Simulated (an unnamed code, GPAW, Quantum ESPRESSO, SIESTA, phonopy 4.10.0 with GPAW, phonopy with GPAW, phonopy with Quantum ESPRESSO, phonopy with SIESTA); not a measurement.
# SnO2 (Cassiterite): frozen phonons in the unit cell, part 2 of 3

Aim: the zone-centre modes of SnO2 (Cassiterite) from the forces on displaced atoms, in more than one program.

Quantum ESPRESSO 7.5; DFT LDA, plane waves, GBRV ultrasoft pseudopotentials (first level; the others are named where they enter).

So far, highest optical zone-centre mode (no LO-TO term) (cm⁻¹): step 5 (from forces to phonons, Quantum ESPRESSO LDA (own cell)) 756.

### Step 7. Forces on displaced atoms, GPAW LDA (own cell)

Level of this step: DFT LDA, scalar-relativistic, plane waves, GPAW PAW setups (GPAW).

forces.py reads:

```python
import os
import numpy as np
from ase.io import read, write
from gpaw import GPAW, PW, FermiDirac
from glob import glob
from ase.parallel import parprint, world

def calculator(label):
    return GPAW(mode=PW(650), xc='LDA', kpts={'size': (6, 6, 8), 'gamma': True}, occupations=FermiDirac(0.01),
                convergence={'forces': 1e-4, 'density': 1e-7}, maxiter=200, txt=label + '.txt')

forces = []
for name in sorted(glob('POSCAR-*')):
    atoms = read(name, format='vasp')
    atoms.calc = calculator(name.replace('POSCAR', 'disp'))
    forces.append(atoms.get_forces())
    parprint(name, 'energy', round(atoms.get_potential_energy(), 6), 'eV  largest force', round(float(abs(forces[-1]).max()), 5), 'eV/A', flush=True)
if world.rank == 0:
    np.save('forces.npy', np.array(forces))
```

POSCAR reads:

```
Sn O 
 1.0000000000000000
     4.7088674999999993    0.0000000000000000    0.0000000000000000
     0.0000000000000000    4.7088674999999993    0.0000000000000000
     0.0000000000000000    0.0000000000000000    3.1794671000000001
 Sn  O  
   2   4
Direct
  0.0000000000000000  0.0000000000000000  0.0000000000000000
  0.5000000000000000  0.5000000000000000  0.5000000000000000
  0.3060449000000000  0.3060449000000000  0.0000000000000000
  0.1939551000000000  0.8060449000000000  0.5000000000000000
  0.6939551000000000  0.6939551000000000  0.0000000000000000
  0.8060449000000000  0.1939551000000000  0.5000000000000000
```

displace.py reads:

```python
import phonopy
from phonopy.interface.calculator import read_crystal_structure, write_supercells_with_displacements

cell, info = read_crystal_structure('POSCAR', interface_mode='vasp')
ph = phonopy.Phonopy(cell, supercell_matrix=[1, 1, 1], primitive_matrix='P')
ph.generate_displacements(distance=0.02)
write_supercells_with_displacements('vasp', ph.supercell, ph.supercells_with_displacements)
ph.save('phonopy_disp.yaml')
print(len(ph.supercells_with_displacements), 'displaced supercells of', len(ph.supercell), 'atoms')
```

The run is started by

```bash
$ python displace.py
$ mpirun -n 4 gpaw python forces.py
```

What it wrote:

```text
POSCAR-001 energy -43.844383 eV  largest force 0.4013 eV/A
POSCAR-002 energy -43.846195 eV  largest force 0.22808 eV/A
POSCAR-003 energy -43.846339 eV  largest force 0.22163 eV/A
```

Worked out from the results:

| Quantity | Value |
| --- | --- |
| net force left over, by displaced cell | 0, 2.40e-4, 3.20e-4 eV/Å |

The largest force components lie between 0.22 and 0.40 eV/Å. The forces are taken at 650 eV, well under the cutoff of the relaxation, so they carry a larger basis error.

### Step 8. From forces to phonons, GPAW LDA (own cell)

phonons.py reads:

```python
import numpy as np
import phonopy

ph = phonopy.load('phonopy_disp.yaml', produce_fc=False, is_nac=False)
f = np.load('forces.npy')
ph.forces = f - f.mean(axis=1, keepdims=True)
ph.produce_force_constants()
ph.symmetrize_force_constants()
ph.run_qpoints([[0, 0, 0]])
print('THz', np.round(ph.qpoints.frequencies[0], 3))
ph.set_irreps([0, 0, 0], degeneracy_tolerance=0.05)
ph.show_irreps()
```

The run is started by

```bash
$ python phonons.py
```

What it wrote:

```text
THz [-0.    -0.     0.     3.259  4.393  6.757  6.757  8.432  8.432 10.51
 13.75  13.901 13.901 16.707 17.852 17.852 18.749 22.654]

-------------------------------
  Irreducible representations
-------------------------------
q-point: [0. 0. 0.]
Point group: 4/mmm
Point group at q-point: 4/mmm

Original rotation matrices:

     1         2         3         4         5         6
 --------  --------  --------  --------  --------  --------
  1  0  0  -1  0  0   0 -1  0   0  1  0  -1  0  0   1  0  0
  0  1  0   0 -1  0   1  0  0  -1  0  0   0 -1  0   0  1  0
  0  0  1   0  0 -1   0  0  1   0  0 -1   0  0  1   0  0 -1

     7         8         9        10        11        12
 --------  --------  --------  --------  --------  --------
  0  1  0   0 -1  0   1  0  0  -1  0  0   0 -1  0   0  1  0
 -1  0  0   1  0  0   0 -1  0   0  1  0  -1  0  0   1  0  0
  0  0  1   0  0 -1   0  0 -1   0  0  1   0  0 -1   0  0  1

    13        14        15        16
 --------  --------  --------  --------
 -1  0  0   1  0  0   0  1  0   0 -1  0
  0  1  0   0 -1  0   1  0  0  -1  0  0
  0  0 -1   0  0  1   0  0 -1   0  0  1

Transformation matrix:

 1.000  0.000  0.000
 0.000  1.000  0.000
 0.000  0.000  1.000

Rotation matrices after transformation matrix:

     E         i        C4        S4        C2        sgh
 --------  --------  --------  --------  --------  --------
  1  0  0  -1  0  0   0 -1  0   0  1  0  -1  0  0   1  0  0
  0  1  0   0 -1  0   1  0  0  -1  0  0   0 -1  0   0  1  0
  0  0  1   0  0 -1   0  0  1   0  0 -1   0  0  1   0  0 -1

    C4        S4        C2'       sgv      C2''       sgd
 --------  --------  --------  --------  --------  --------
  0  1  0   0 -1  0   1  0  0  -1  0  0   0 -1  0   0  1  0
 -1  0  0   1  0  0   0 -1  0   0  1  0  -1  0  0   1  0  0
  0  0  1   0  0 -1   0  0 -1   0  0  1   0  0 -1   0  0  1

    C2'       sgv      C2''       sgd
 --------  --------  --------  --------
 -1  0  0   1  0  0   0  1  0   0 -1  0
  0  1  0   0 -1  0   1  0  0  -1  0  0
  0  0 -1   0  0  1   0  0 -1   0  0  1

Character table:

  1 (  -0.000): Not found. Try adjusting tolerance value in IRREPS.
    ( 3,   0.0) ( 3, 180.0) ( 1,   0.0) ( 1, 180.0) ( 1, 180.0) ( 1,   0.0)
    ( 1,   0.0) ( 1, 180.0) ( 1, 180.0) ( 1,   0.0) ( 1, 180.0) ( 1,   0.0)
    ( 1, 180.0) ( 1,   0.0) ( 1, 180.0) ( 1,   0.0)

  4 (   3.259): B1g
    ( 1,   0.0) ( 1,   0.0) ( 1, 180.0) ( 1, 180.0) ( 1,   0.0) ( 1,   0.0)
    ( 1, 180.0) ( 1, 180.0) ( 1,   0.0) ( 1,   0.0) ( 1, 180.0) ( 1, 180.0)
    ( 1,   0.0) ( 1,   0.0) ( 1, 180.0) ( 1, 180.0)

  5 (   4.393): B1u
    ( 1,   0.0) ( 1, 180.0) ( 1, 180.0) ( 1,   0.0) ( 1,   0.0) ( 1, 180.0)
    ( 1, 180.0) ( 1,   0.0) ( 1,   0.0) ( 1, 180.0) ( 1, 180.0) ( 1,   0.0)
    ( 1,   0.0) ( 1, 180.0) ( 1, 180.0) ( 1,   0.0)

  6 (   6.757): Eu
    ( 2,   0.0) ( 2, 180.0) ( 0,   0.0) ( 0,   0.0) ( 2, 180.0) ( 2,   0.0)
    ( 0,   0.0) ( 0,   0.0) ( 0,   0.0) ( 0,   0.0) ( 0,   0.0) ( 0,   0.0)
    ( 0,   0.0) ( 0,   0.0) ( 0,   0.0) ( 0,   0.0)

  8 (   8.432): Eu
    ( 2,   0.0) ( 2, 180.0) ( 0,   0.0) ( 0,   0.0) ( 2, 180.0) ( 2,   0.0)
    ( 0,   0.0) ( 0,   0.0) ( 0,   0.0) ( 0,   0.0) ( 0,   0.0) ( 0,   0.0)
    ( 0,   0.0) ( 0,   0.0) ( 0,   0.0) ( 0,   0.0)

 10 (  10.510): A2g
    ( 1,   0.0) ( 1,   0.0) ( 1,   0.0) ( 1,   0.0) ( 1,   0.0) ( 1,   0.0)
    ( 1,   0.0) ( 1,   0.0) ( 1, 180.0) ( 1, 180.0) ( 1, 180.0) ( 1, 180.0)
    ( 1, 180.0) ( 1, 180.0) ( 1, 180.0) ( 1, 180.0)

 11 (  13.750): A2u
    ( 1,   0.0) ( 1, 180.0) ( 1,   0.0) ( 1, 180.0) ( 1,   0.0) ( 1, 180.0)
    ( 1,   0.0) ( 1, 180.0) ( 1, 180.0) ( 1,   0.0) ( 1, 180.0) ( 1,   0.0)
    ( 1, 180.0) ( 1,   0.0) ( 1, 180.0) ( 1,   0.0)

 12 (  13.901): Eg
    ( 2,   0.0) ( 2,   0.0) ( 0,   0.0) ( 0,   0.0) ( 2, 180.0) ( 2, 180.0)
    ( 0,   0.0) ( 0,   0.0) ( 0,   0.0) ( 0,   0.0) ( 0,   0.0) ( 0,   0.0)
    ( 0,   0.0) ( 0,   0.0) ( 0,   0.0) ( 0,   0.0)

 14 (  16.707): B1u
    ( 1,   0.0) ( 1, 180.0) ( 1, 180.0) ( 1,   0.0) ( 1,   0.0) ( 1, 180.0)
    ( 1, 180.0) ( 1,   0.0) ( 1,   0.0) ( 1, 180.0) ( 1, 180.0) ( 1,   0.0)
    ( 1,   0.0) ( 1, 180.0) ( 1, 180.0) ( 1,   0.0)

 15 (  17.852): Eu
    ( 2,   0.0) ( 2, 180.0) ( 0,   0.0) ( 0,   0.0) ( 2, 180.0) ( 2,   0.0)
    ( 0,   0.0) ( 0,   0.0) ( 0,   0.0) ( 0,   0.0) ( 0,   0.0) ( 0,   0.0)
    ( 0,   0.0) ( 0,   0.0) ( 0,   0.0) ( 0,   0.0)

 17 (  18.749): A1g
    ( 1,   0.0) ( 1,   0.0) ( 1,   0.0) ( 1,   0.0) ( 1,   0.0) ( 1,   0.0)
    ( 1,   0.0) ( 1,   0.0) ( 1,   0.0) ( 1,   0.0) ( 1,   0.0) ( 1,   0.0)
    ( 1,   0.0) ( 1,   0.0) ( 1,   0.0) ( 1,   0.0)

 18 (  22.654): B2g
    ( 1,   0.0) ( 1,   0.0) ( 1, 180.0) ( 1, 180.0) ( 1,   0.0) ( 1,   0.0)
    ( 1, 180.0) ( 1, 180.0) ( 1, 180.0) ( 1, 180.0) ( 1,   0.0) ( 1,   0.0)
    ( 1, 180.0) ( 1, 180.0) ( 1,   0.0) ( 1,   0.0)
```

Worked out from the results:

| Quantity | Value |
| --- | --- |
| highest optical zone-centre mode (no LO-TO term) | 755.6 cm⁻¹ |
| lowest optical zone-centre mode | 108.7 cm⁻¹ |

No LO-TO term; unit eigenvectors of the mass-weighted matrix. The modes at Γ (shares of kinetic energy by element, %):

| mode | frequency (cm⁻¹) | Sn % | O % |
| --- | --- | --- | --- |
| 1 | 0.0 | 79 | 21 |
| 2 | 0.0 | 79 | 21 |
| 3 | 0.0 | 79 | 21 |
| 4 | 108.7 | 0 | 100 |
| 5 | 146.5 | 92 | 8 |
| 6 | 225.4 | 22 | 78 |
| 7 | 225.4 | 22 | 78 |
| 8 | 281.3 | 92 | 8 |
| 9 | 281.3 | 92 | 8 |
| 10 | 350.6 | 0 | 100 |
| 11 | 458.6 | 21 | 79 |
| 12 | 463.7 | 0 | 100 |
| 13 | 463.7 | 0 | 100 |
| 14 | 557.3 | 8 | 92 |
| 15 | 595.5 | 8 | 92 |
| 16 | 595.5 | 8 | 92 |
| 17 | 625.4 | 0 | 100 |
| 18 | 755.6 | 0 | 100 |

The highest optical mode goes from 755.8 cm⁻¹ in the first level to 755.6 cm⁻¹, in a cell 1.2 % smaller.

### Step 9. Side by side: Quantum ESPRESSO LDA GBRV ultrasoft 45 (own cell) and GPAW LDA 650 (own cell)

Modes are matched by rank at each shared wavevector, so modes of unlike symmetry can be paired where their order differs.

Numbers from this step:

```yaml
root_mean_square_difference: 4.45 cm⁻¹
largest_difference: 8.67 cm⁻¹
```

The 12 of 15 modes that differ most. Frequencies side by side:

```csv
q (reciprocal lattice),mode,Quantum ESPRESSO LDA GBRV ultrasoft 45 (own cell) (cm⁻¹),GPAW LDA 650 (own cell) (cm⁻¹)
0 0 0,4,100,108.7
0 0 0,6,222.4,225.4
0 0 0,7,222.4,225.4
0 0 0,8,280.7,281.3
0 0 0,10,346.4,350.6
0 0 0,11,464.2,458.6
0 0 0,12,468.8,463.7
0 0 0,13,468.8,463.7
0 0 0,14,562.9,557.3
0 0 0,15,600.8,595.5
0 0 0,16,600.8,595.5
0 0 0,17,629.1,625.4
```

The largest difference on the solved modes is 8.7 cm⁻¹, 1.1 % of the first level's highest frequency, between 100 and 109 cm⁻¹ as paired by rank.

### Step 10. Relaxing the cell, SIESTA LDA DZP

A level has its own equilibrium cell, which is sought here; levels that aren't relaxed below take the first one's cell. Strictly confined atomic orbitals (DZP) keep the basis small; forces then carry an error of the basis and a ripple from the real-space grid.

This step: DFT LDA, numerical atomic orbitals (DZP), PseudoDojo norm-conserving pseudopotentials converted to PSML (SIESTA 5.4.2).

relax.py reads:

```python
import os
import numpy as np
from ase.io import read, write
from ase.units import Rydberg
from ase.calculators.siesta import Siesta
from ase.calculators.siesta.parameters import Species
from ase.constraints import FixSymmetry
from ase.optimize import BFGS
from ase.filters import FrechetCellFilter

def calculator(label):
    return Siesta(label='siesta', directory=label, command='mpirun -n 4 siesta < PREFIX.fdf > PREFIX.out', xc='PW92', basis_set='DZP',
                  energy_shift=0.005 * Rydberg, mesh_cutoff=800 * Rydberg, spin='non-polarized', pseudo_path=os.path.abspath('pseudo'), symlink_pseudos=True,
                  species=[Species(symbol=e, basis_set='DZP', pseudopotential=e + '.psml') for e in ['Sn', 'O']],
                  fdf_arguments={'kgrid.MonkhorstPack': ['6 0 0 0.0', '0 6 0 0.0', '0 0 8 0.0'], 'SCF.DM.Tolerance': 1e-6, 'MaxSCFIterations': 200, 'SCF.MustConverge': True,
                                 'ElectronicTemperature': '0.01 eV', 'SCF.Mixer.Weight': 0.2, 'SCF.Mixer.History': 8, 'Diag.ParallelOverK': True,
                                 'Grid.CellSampling': ['0.5 0.5 0.0', '0.5 0.0 0.5', '0.0 0.5 0.5']})

atoms = read('POSCAR')
atoms.set_constraint(FixSymmetry(atoms, symprec=1e-3))
atoms.calc = calculator('relax')
opt = BFGS(FrechetCellFilter(atoms), trajectory='relax.traj')
if not opt.run(fmax=0.002, steps=80):
    raise RuntimeError('relaxation not converged')
print('cell', atoms.cell.cellpar().round(4), 'volume per atom', round(atoms.get_volume() / len(atoms), 4))
```

POSCAR reads:

```
Sn O 
 1.0000000000000000
     4.7274382000000008    0.0000000000000000    0.0000000000000000
     0.0000000000000000    4.7274382000000008    0.0000000000000000
     0.0000000000000000    0.0000000000000000    3.1939981000000008
 Sn  O  
   2   4
Direct
  0.0000000000000000  0.0000000000000000  0.0000000000000000
  0.4999999999999999  0.4999999999999999  0.5000000000000000
  0.3061012000000000  0.3061012000000000  0.0000000000000000
  0.1938988000000000  0.8061012000000000  0.5000000000000000
  0.6938988000000000  0.6938988000000000  0.0000000000000000
  0.8061012000000000  0.1938988000000000  0.5000000000000000
```

The run is started by

```bash
$ python relax.py
```

What it wrote:

```text
[clock times left out]
Step          Energy          fmax
BFGS:    0    -6071.807337        0.622037
BFGS:    1    -6071.815223        0.557484
BFGS:    2    -6071.844014        0.075781
[...]
BFGS:    9    -6071.845855        0.003337
BFGS:   10    -6071.845858        0.001175
cell [ 4.7408  4.7408  3.2501 90.     90.     90.    ] volume per atom 12.1744
```

The steps of the relaxation:

| step | energy less that of the first step (eV) | largest force (eV/Å) | volume (Å³) |
| --- | --- | --- | --- |
| 1 | 0.0000 | 0.0708 | 71.38 |
| 2 | -0.0079 | 0.0596 | 71.59 |
| 3 | -0.0367 | 0.0175 | 73.18 |
| 4 | -0.0369 | 0.0125 | 73.23 |
| 5 | -0.0373 | 0.0075 | 73.30 |
| 6 | -0.0377 | 0.0293 | 73.29 |
| 7 | -0.0381 | 0.0461 | 73.20 |
| 8 | -0.0384 | 0.0396 | 73.10 |
| 9 | -0.0385 | 0.0187 | 73.04 |
| 10 | -0.0385 | 0.0033 | 73.04 |
| 11 | -0.0385 | 0.0001 | 73.05 |

| conventional cell, symmetrised | before | after | change |
| --- | --- | --- | --- |
| a (Å) | 4.727 | 4.741 | +0.3 % |
| b (Å) | 4.727 | 4.741 | +0.3 % |
| c (Å) | 3.194 | 3.250 | +1.8 % |
| volume (Å³/atom) | 11.90 | 12.17 | +2.3 % |

Final coordinates:

```cif
data_structure
_symmetry_space_group_name_H-M 'P 1'
_symmetry_Int_Tables_number 1
_cell_length_a 4.7408
_cell_length_b 4.7408
_cell_length_c 3.2501
_cell_angle_alpha 90.000
_cell_angle_beta 90.000
_cell_angle_gamma 90.000
_cell_volume 73.05
loop_
_atom_site_label
_atom_site_type_symbol
_atom_site_fract_x
_atom_site_fract_y
_atom_site_fract_z
_atom_site_occupancy
Sn1 Sn 0.00000 0.00000 0.00000 1
Sn2 Sn 0.50000 0.50000 0.50000 1
O3 O 0.30741 0.30741 0.00000 1
O4 O 0.19259 0.80741 0.50000 1
O5 O 0.69259 0.69259 0.00000 1
O6 O 0.80741 0.19259 0.50000 1
```

Numbers from this step:

```yaml
volume_per_atom: 12.17 Å³
```

Its volume is 2.3 % above that of the first level.

### Step 11. Forces on displaced atoms, SIESTA LDA DZP (own cell)

forces.py reads:

```python
import os
import numpy as np
from ase.io import read, write
from ase.units import Rydberg
from ase.calculators.siesta import Siesta
from ase.calculators.siesta.parameters import Species
from glob import glob

def calculator(label):
    return Siesta(label='siesta', directory=label, command='mpirun -n 4 siesta < PREFIX.fdf > PREFIX.out', xc='PW92', basis_set='DZP',
                  energy_shift=0.005 * Rydberg, mesh_cutoff=800 * Rydberg, spin='non-polarized', pseudo_path=os.path.abspath('pseudo'), symlink_pseudos=True,
                  species=[Species(symbol=e, basis_set='DZP', pseudopotential=e + '.psml') for e in ['Sn', 'O']],
                  fdf_arguments={'kgrid.MonkhorstPack': ['6 0 0 0.0', '0 6 0 0.0', '0 0 8 0.0'], 'SCF.DM.Tolerance': 1e-6, 'MaxSCFIterations': 200, 'SCF.MustConverge': True,
                                 'ElectronicTemperature': '0.01 eV', 'SCF.Mixer.Weight': 0.2, 'SCF.Mixer.History': 8, 'Diag.ParallelOverK': True,
                                 'Grid.CellSampling': ['0.5 0.5 0.0', '0.5 0.0 0.5', '0.0 0.5 0.5']})

forces = []
for name in sorted(glob('POSCAR-*')):
    atoms = read(name, format='vasp')
    atoms.calc = calculator(name.replace('POSCAR', 'disp'))
    forces.append(atoms.get_forces())
    print(name, 'energy', round(atoms.get_potential_energy(), 6), 'eV  largest force', round(float(abs(forces[-1]).max()), 5), 'eV/A', flush=True)
np.save('forces.npy', np.array(forces))
```

POSCAR reads:

```
Sn O 
 1.0000000000000000
     4.7407728999999987    0.0000000000000000    0.0000000000000000
     0.0000000000000000    4.7407728999999987    0.0000000000000000
     0.0000000000000000    0.0000000000000000    3.2501243999999998
 Sn  O  
   2   4
Direct
  0.0000000000000000  0.0000000000000000  0.0000000000000000
  0.5000000000000000  0.5000000000000000  0.5000000000000000
  0.3074143000000000  0.3074143000000000  0.0000000000000000
  0.1925857000000000  0.8074143000000000  0.5000000000000000
  0.6925856999999999  0.6925856999999999  0.0000000000000000
  0.8074143000000000  0.1925857000000000  0.5000000000000000
```

displace.py is that of step 7.

The run is started by

```bash
$ python displace.py
$ python forces.py
```

What it wrote:

```text
POSCAR-001 energy -6071.841254 eV  largest force 0.39944 eV/A
POSCAR-002 energy -6071.843157 eV  largest force 0.21797 eV/A
POSCAR-003 energy -6071.843203 eV  largest force 0.21797 eV/A
```

Worked out from the results:

```yaml
net_force_left_over_by_displaced_cell: 4.50e-4, 7.00e-4, 3.20e-4 eV/Å
```

The largest force components lie between 0.22 and 0.40 eV/Å.

(Part 2 of 3 ends here.)

[Host names and launcher messages were left out of these logs when they were recorded.]

[Logs are printed without paths, hosts, clocks, repeated set-up lines and the standing remarks that a program may print on its own settings, such as how far it seeks lower states.]

[Hosts, paths, dates, database ids (printed as entryN), source tags and the programs' standing remarks are cut or masked in the printed files.]
